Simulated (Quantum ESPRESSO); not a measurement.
# Phonon transport in PbS (Fm-3m) with pw.x and phono3py, part 2 of 4

How well does the lattice of PbS conduct heat, and how do the transport settings change the answer?

Experimental results on record:
- thermal conductivity 2.9 W/m/K near room temperature (given in “Combining the AFLOW GIBBS and Elastic Libraries to efficiently and robustly screen thermo-mechanical properties of solids”, 2017, arXiv:1611.05714)
- thermal conductivity 2.9 W/m/K near room temperature (given in “Predicting the lattice thermal conductivity of solids by solving the Boltzmann transport equation: AFLOW - AAPL an automated, accurate and efficient framework”, 2017, arXiv:1611.05481)

Quantum ESPRESSO 7.5; DFT LDA, scalar-relativistic, plane waves, GBRV ultrasoft pseudopotentials.

So far. Step 2 (Probe on a coarse mesh): The start is under -2.8 GPa at this level and looks like an insulator or semiconductor on this mesh.

The database entry behind the starting cell differs from later determinations by our own check (about 0.1 % short), so it need not match the best structure at ambient conditions.

**3. Relaxation**

Phonons are second derivatives about a minimum, so cell and atoms are relaxed first, inside the symmetry of the start.

Contents of relax.in:

```
&control
   calculation = 'vc-relax'
   prefix = 'x'
   outdir = './tmp'
   pseudo_dir = './pseudo'
   tprnfor = .true.
   tstress = .true.
   forc_conv_thr = 2.0d-05
   etot_conv_thr = 1.0d-07
   nstep = 40
/
&system
   ibrav = 0
   nat = 2
   ntyp = 2
   ecutwfc = 40.0
   ecutrho = 240.0
   occupations = 'smearing'
   smearing = 'gaussian'
   degauss = 0.002
/
&electrons
   conv_thr = 1.0d-11
   mixing_beta = 0.7
   electron_maxstep = 100
/
&ions
/
&cell
   press_conv_thr = 0.1
/
ATOMIC_SPECIES
 Pb    207.2000  Pb.upf
 S      32.0600  S.upf
CELL_PARAMETERS angstrom
     0.000000000    2.965750000    2.965750000
     2.965750000    0.000000000    2.965750000
     2.965750000    2.965750000    0.000000000
ATOMIC_POSITIONS crystal
 Pb     0.000000000   0.000000000   0.000000000
 S      0.500000000   0.500000000   0.500000000
K_POINTS automatic
 10 10 10 0 0 0
```

Started as:

```bash
> OMP_NUM_THREADS=1 mpirun -n 8 pw.x -nk 8 -in relax.in > relax.out
```

Log:

```text
[banner, memory and clock lines left out]
Program PWSCF v.7.5

     Message from routine setup:
     using ibrav=0 with symmetry is DISCOURAGED, use correct ibrav instead

     G-vector sticks info

     bravais-lattice index     =            0
     lattice parameter (alat)  =       7.9259  a.u.
     unit-cell volume          =     352.0710 (a.u.)^3
     number of atoms/cell      =            2
     number of atomic types    =            2
     number of electrons       =        20.00
     number of Kohn-Sham states=           14
     kinetic-energy cutoff     =      40.0000  Ry
     charge density cutoff     =     240.0000  Ry
     scf convergence threshold =      1.0E-11
     mixing beta               =       0.7000
     number of iterations used =            8  plain     mixing
     energy convergence thresh.=      1.0E-07
     force convergence thresh. =      2.0E-05
     press convergence thresh. =      1.0E-01
     Exchange-correlation=  SLA  PZ   NOGX NOGC
                           (   1   1   0   0   0   0   0)
     nstep                     =           40

     celldm(1)=   7.925897  celldm(2)=   0.000000  celldm(3)=   0.000000
     celldm(4)=   0.000000  celldm(5)=   0.000000  celldm(6)=   0.000000

     crystal axes: (cart. coord. in units of alat)
               a(1) = (   0.000000   0.707107   0.707107 )
               a(2) = (   0.707107   0.000000   0.707107 )
               a(3) = (   0.707107   0.707107   0.000000 )

     reciprocal axes: (cart. coord. in units 2 pi/alat)
               b(1) = ( -0.707107  0.707107  0.707107 )
               b(2) = (  0.707107 -0.707107  0.707107 )
               b(3) = (  0.707107  0.707107 -0.707107 )

     PseudoPot. # 1 for Pb read from file:
     ./pseudo/Pb.upf
     Pseudo is Ultrasoft + core correction, Zval = 14.0
     Using radial grid of  899 points,  6 beta functions with:
                l(1) =   0
                l(2) =   0
                l(3) =   1
                l(4) =   1
                l(5) =   2
                l(6) =   2
     Q(r) pseudized with  6 coefficients,  rinner =    1.000   1.000   1.000
                                                       1.000   1.000

     PseudoPot. # 2 for S  read from file:
     ./pseudo/S.upf
     Pseudo is Ultrasoft + core correction, Zval =  6.0
     Using radial grid of  907 points,  6 beta functions with:
                l(1) =   0
                l(2) =   0
                l(3) =   1
                l(4) =   1
                l(5) =   2
                l(6) =   2
     Q(r) pseudized with  8 coefficients,  rinner =    1.300   1.300   1.300
                                                       1.300   1.300

     atomic species   valence    mass     pseudopotential
     Pb               14.00   207.20000     Pb( 1.00)
     S                 6.00    32.06000     S ( 1.00)

     48 Sym. Ops., with inversion, found

   Cartesian axes

     site n.     atom                  positions (alat units)
         1        Pb     tau(   1) = (   0.0000000   0.0000000   0.0000000  )
         2        S      tau(   2) = (   0.7071068   0.7071068   0.7071068  )

     number of k points=    47  Gaussian smearing, width (Ry)=  0.0020
                       cart. coord. in units 2pi/alat
        k(    1) = (   0.0000000   0.0000000   0.0000000), wk =   0.0020000
        k(    2) = (   0.0707107   0.0707107  -0.0707107), wk =   0.0160000
        k(    3) = (   0.1414214   0.1414214  -0.1414214), wk =   0.0160000
        k(    4) = (   0.2121320   0.2121320  -0.2121320), wk =   0.0160000
        k(    5) = (   0.2828427   0.2828427  -0.2828427), wk =   0.0160000
        k(    6) = (  -0.3535534  -0.3535534   0.3535534), wk =   0.0080000
        k(    7) = (   0.1414214  -0.0000000   0.0000000), wk =   0.0120000
        k(    8) = (   0.2121320   0.0707107  -0.0707107), wk =   0.0480000
        k(    9) = (   0.2828427   0.1414214  -0.1414214), wk =   0.0480000
        k(   10) = (   0.3535534   0.2121320  -0.2121320), wk =   0.0480000
        k(   11) = (  -0.2828427  -0.4242641   0.4242641), wk =   0.0480000
        k(   12) = (  -0.2121320  -0.3535534   0.3535534), wk =   0.0480000
        k(   13) = (  -0.1414214  -0.2828427   0.2828427), wk =   0.0480000
        k(   14) = (  -0.0707107  -0.2121320   0.2121320), wk =   0.0480000
        k(   15) = (   0.0000000  -0.1414214   0.1414214), wk =   0.0240000
        k(   16) = (   0.2828427  -0.0000000   0.0000000), wk =   0.0120000
[...]
Dense  grid:    22219 G-vectors     FFT dimensions: (  40,  40,  40)

     Smooth grid:    12039 G-vectors     FFT dimensions: (  32,  32,  32)

     Check: negative core charge=   -0.000005

     Initial potential from superposition of free atoms

     starting charge      19.9982, renormalised to      20.0000

     negative rho (up, down):  1.668E-02 0.000E+00
     Starting wfcs are   13 randomized atomic wfcs +    1 random wfcs

     per-process dynamical memory:    30.3 Mb

     Self-consistent Calculation

     iteration #  1     ecut=    40.00 Ry     beta= 0.70
     Davidson diagonalization with overlap
     ethr =  1.00E-02,  avg # of iterations =  4.1

     Threshold (ethr) on eigenvalues was too large:
     Diagonalizing with lowered threshold

     Davidson diagonalization with overlap
     ethr =  5.72E-04,  avg # of iterations =  1.1

     negative rho (up, down):  1.551E-02 0.000E+00

     total energy              =    -188.14809374 Ry
     estimated scf accuracy    <       0.11170873 Ry

     iteration #  2     ecut=    40.00 Ry     beta= 0.70
     Davidson diagonalization with overlap
     ethr =  5.59E-04,  avg # of iterations =  2.1

     negative rho (up, down):  1.603E-02 0.000E+00

     total energy              =    -188.17434302 Ry
     estimated scf accuracy    <       0.10761653 Ry

     iteration #  3     ecut=    40.00 Ry     beta= 0.70
     Davidson diagonalization with overlap
     ethr =  5.38E-04,  avg # of iterations =  2.0

     negative rho (up, down):  1.592E-02 0.000E+00

     total energy              =    -188.19685397 Ry
     estimated scf accuracy    <       0.00054363 Ry

     iteration #  4     ecut=    40.00 Ry     beta= 0.70
     Davidson diagonalization with overlap
     ethr =  2.72E-06,  avg # of iterations =  6.0

     negative rho (up, down):  1.595E-02 0.000E+00

     total energy              =    -188.19705493 Ry
     estimated scf accuracy    <       0.00002373 Ry

     iteration #  5     ecut=    40.00 Ry     beta= 0.70
     Davidson diagonalization with overlap
     ethr =  1.19E-07,  avg # of iterations = 11.0

[...]
Initial potential from superposition of free atoms

     starting charge      19.9982, renormalised to      20.0000

[...]
Starting wfcs are   13 randomized atomic wfcs +    1 random wfcs

     per-process dynamical memory:    33.9 Mb

     Self-consistent Calculation

[...]
c_bands:  1 eigenvalues not converged
     c_bands:  2 eigenvalues not converged
     c_bands:  1 eigenvalues not converged
     c_bands:  2 eigenvalues not converged
     c_bands:  1 eigenvalues not converged
[...]
c_bands:  1 eigenvalues not converged
[...]
c_bands:  1 eigenvalues not converged
[...]
c_bands:  1 eigenvalues not converged
     c_bands:  2 eigenvalues not converged
[...]
total energy              =    -188.19857941 Ry
[...]
iteration # 13     ecut=    40.00 Ry     beta= 0.70
     Davidson diagonalization with overlap
     ethr =  1.00E-13,  avg # of iterations =  1.1

[...]
total energy              =    -188.19857941 Ry
     estimated scf accuracy    <          1.3E-11 Ry

     iteration # 14     ecut=    40.00 Ry     beta= 0.70
     Davidson diagonalization with overlap
     ethr =  1.00E-13,  avg # of iterations =  1.0

[...]
total energy              =    -188.19857941 Ry
     estimated scf accuracy    <          8.9E-12 Ry

     iteration # 15     ecut=    40.00 Ry     beta= 0.70
     Davidson diagonalization with overlap
     ethr =  1.00E-13,  avg # of iterations =  1.0

     negative rho (up, down):  1.615E-02 0.000E+00

     total energy              =    -188.19857941 Ry
     estimated scf accuracy    <          7.4E-12 Ry

     iteration # 16     ecut=    40.00 Ry     beta= 0.70
     Davidson diagonalization with overlap
     ethr =  1.00E-13,  avg # of iterations =  1.0

     negative rho (up, down):  1.615E-02 0.000E+00

     total energy              =    -188.19857941 Ry
     estimated scf accuracy    <          7.1E-12 Ry

     iteration # 17     ecut=    40.00 Ry     beta= 0.70
     Davidson diagonalization with overlap
     ethr =  1.00E-13,  avg # of iterations =  1.0

     negative rho (up, down):  1.615E-02 0.000E+00

     total energy              =    -188.19857941 Ry
     estimated scf accuracy    <          6.9E-12 Ry

     iteration # 18     ecut=    40.00 Ry     beta= 0.70
     Davidson diagonalization with overlap
     ethr =  1.00E-13,  avg # of iterations =  1.0

     negative rho (up, down):  1.615E-02 0.000E+00

     total energy              =    -188.19857941 Ry
     estimated scf accuracy    <          7.8E-12 Ry

     iteration # 19     ecut=    40.00 Ry     beta= 0.70
     Davidson diagonalization with overlap
     ethr =  1.00E-13,  avg # of iterations =  1.0

     negative rho (up, down):  1.615E-02 0.000E+00

     total energy              =    -188.19857941 Ry
     estimated scf accuracy    <          6.6E-12 Ry

     iteration # 20     ecut=    40.00 Ry     beta= 0.70
     Davidson diagonalization with overlap
     ethr =  1.00E-13,  avg # of iterations =  1.0

     negative rho (up, down):  1.615E-02 0.000E+00

     End of self-consistent calculation

          k = 0.0000 0.0000 0.0000 (  1459 PWs)   bands (ev):

[...]
k = 0.1436-0.0000 0.0000 (  1427 PWs)   bands (ev):

[...]
k = 0.2154 0.0718-0.0718 (  1424 PWs)   bands (ev):

[...]
k = 0.2872 0.1436-0.1436 (  1424 PWs)   bands (ev):

[...]
k = 0.3591 0.2154-0.2154 (  1436 PWs)   bands (ev):

[...]
k = 0.0000-0.1436 0.1436 (  1432 PWs)   bands (ev):

[...]
k = 0.2872-0.0000 0.0000 (  1435 PWs)   bands (ev):

[...]
k = 0.3591 0.0718-0.0718 (  1431 PWs)   bands (ev):

[...]
k = 0.4309 0.1436-0.1436 (  1429 PWs)   bands (ev):

[...]
k = 0.0000-0.2872 0.2872 (  1430 PWs)   bands (ev):

[...]
k = 0.4309-0.0000 0.0000 (  1435 PWs)   bands (ev):

[...]
k = 0.5027 0.0718-0.0718 (  1429 PWs)   bands (ev):

[...]
k = 0.5745-0.0000 0.0000 (  1423 PWs)   bands (ev):

[...]
k =-0.7181 0.0000-0.0000 (  1428 PWs)   bands (ev):

[...]
k = 0.2872 0.1436 0.0000 (  1427 PWs)   bands (ev):

[...]
k = 0.3591 0.2154-0.0718 (  1430 PWs)   bands (ev):

[...]
k =-0.2154-0.3591 0.5027 (  1442 PWs)   bands (ev):

[...]
k = 0.4309 0.1436-0.0000 (  1431 PWs)   bands (ev):

[...]
k =-0.2154-0.5027 0.6463 (  1444 PWs)   bands (ev):

[...]
k =-0.1436-0.4309 0.5745 (  1435 PWs)   bands (ev):

[...]
k =-0.0718-0.3591 0.5027 (  1440 PWs)   bands (ev):

[...]
k = 0.0000-0.2872 0.4309 (  1433 PWs)   bands (ev):

    -7.8120  -7.7480  -7.7343  -7.7009  -7.6949  -3.5536   0.6323   5.0438
[...]
k =-0.1436-0.5745 0.7181 (  1439 PWs)   bands (ev):

    -7.8915  -7.7622  -7.7153  -7.6812  -7.6745  -3.2255   1.1356   4.4087
[...]
k =-0.0718-0.5027 0.6463 (  1438 PWs)   bands (ev):

    -7.8886  -7.7512  -7.7228  -7.6905  -7.6707  -3.0319   0.9030   3.9941
[...]
k = 0.0000-0.4309 0.5745 (  1441 PWs)   bands (ev):

    -7.8655  -7.7380  -7.7292  -7.7060  -7.6751  -3.0348   0.6180   4.1120
     5.2892   7.4578  11.3676  13.0971  13.8215  16.1216

          k =-0.7181 0.1436-0.0000 (  1428 PWs)   bands (ev):

    -7.9166  -7.7649  -7.7101  -7.6778  -7.6668  -2.9850   1.3058   3.5636
     5.0781   6.0867  12.8142  13.5479  14.4787  15.2228

          k =-0.1436-0.4309 0.7181 (  1452 PWs)   bands (ev):

    -7.8619  -7.7375  -7.7359  -7.7024  -7.6749  -3.1283   0.6830   4.6744
     4.7571   7.6879  11.1963  13.2904  13.4714  16.3130

          k =-0.0718-0.3591 0.6463 (  1434 PWs)   bands (ev):

    -7.8669  -7.7375  -7.7206  -7.7200  -7.6707  -3.0131   0.6633   4.4300
     4.5472   7.9620  10.9457  13.4857  13.5928  16.4195

          k =-0.7181 0.2872-0.0000 (  1436 PWs)   bands (ev):

    -7.8838  -7.7390  -7.7283  -7.7057  -7.6668  -2.9584   0.8686   3.9712
     4.5405   7.5934  11.5306  13.3247  13.9469  16.3943

     the Fermi energy is     9.1310 ev

!    total energy              =    -188.19857941 Ry
     estimated scf accuracy    <          1.7E-14 Ry
     smearing contrib. (-TS)   =      -0.00000284 Ry
     internal energy E=F+TS    =    -188.19857657 Ry

     The total energy is F=E-TS. E is the sum of the following terms:
     one-electron contribution =     -34.28974080 Ry
     hartree contribution      =      30.59844455 Ry
     xc contribution           =     -71.54699491 Ry
     ewald contribution        =    -112.96028541 Ry

     convergence has been achieved in  20 iterations

     negative rho (up, down):  1.615E-02 0.000E+00

     Forces acting on atoms (cartesian axes, Ry/au):

     atom    1 type  1   force =     0.00000000   -0.00000000   -0.00000000
     atom    2 type  2   force =    -0.00000000    0.00000000    0.00000000

     Total force =     0.000000     Total SCF correction =     0.000000

     Computing stress (Cartesian axis) and pressure

     negative rho (up, down):  1.615E-02 0.000E+00
          total   stress  (Ry/bohr**3)                   (kbar)     P=        0.17
   0.00000114   0.00000000   0.00000000            0.17        0.00        0.00
   0.00000000   0.00000114  -0.00000000            0.00        0.17       -0.00
  -0.00000000   0.00000000   0.00000114           -0.00        0.00        0.17

     XML data file, charge density, pseudopotentials, collected wavefunctions
```

Run time: 15 s. Hardware: 8 MPI ranks of Arm Neoverse V2, shared host; 2 min of CPU time.

Step by step:

| step | energy less that of the first step (eV) | largest force (eV/Å) | volume (Å³) |
| --- | --- | --- | --- |
| 1 | 0.0000 | 0.0000 | 52.17 |
| 2 | -0.0105 | 0.0000 | 51.45 |
| 3 | -0.0195 | 0.0000 | 50.38 |
| 4 | -0.0206 | 0.0000 | 49.78 |
| 5 | -0.0206 | 0.0000 | 49.81 |
| 6 | -0.0206 | 0.0000 | 49.81 |
| 7 | -0.0202 | 0.0000 | 49.81 |

| conventional cell, symmetrised | before | after | change |
| --- | --- | --- | --- |
| a (Å) | 5.931 | 5.841 | -1.5 % |
| b (Å) | 5.931 | 5.841 | -1.5 % |
| c (Å) | 5.931 | 5.841 | -1.5 % |
| volume (Å³/atom) | 26.09 | 24.91 | -4.5 % |

The relaxed structure:

```cif
data_structure
_symmetry_space_group_name_H-M 'P 1'
_symmetry_Int_Tables_number 1
_cell_length_a 4.1299
_cell_length_b 4.1299
_cell_length_c 4.1299
_cell_angle_alpha 60.000
_cell_angle_beta 60.000
_cell_angle_gamma 60.000
_cell_volume 49.81
loop_
_atom_site_label
_atom_site_type_symbol
_atom_site_fract_x
_atom_site_fract_y
_atom_site_fract_z
_atom_site_occupancy
Pb1 Pb 0.00000 0.00000 0.00000 1
S2 S 0.50000 0.50000 0.50000 1
```

This step gave:

```
volume per atom   : 24.91 Å³
pressure          : 0.017 GPa
gap on the k-mesh : 0.05840 eV
```

After the last step pw.x solved the final cell once more on a basis chosen for it, which moves the energy without moving the atoms.

[end of part 2 of 4]

[Logs are printed without paths, hosts, clocks, repeated set-up lines and the standing remarks that a program may print on its own settings, such as how far it seeks lower states.]

[Hosts, paths, dates, database ids (printed as entryN), source tags and the programs' standing remarks are cut or masked in the printed files.]

[A step with changed settings may run another functional than the one named; its input shows which.]

[Of the runs on displaced cells, only some may be shown.]
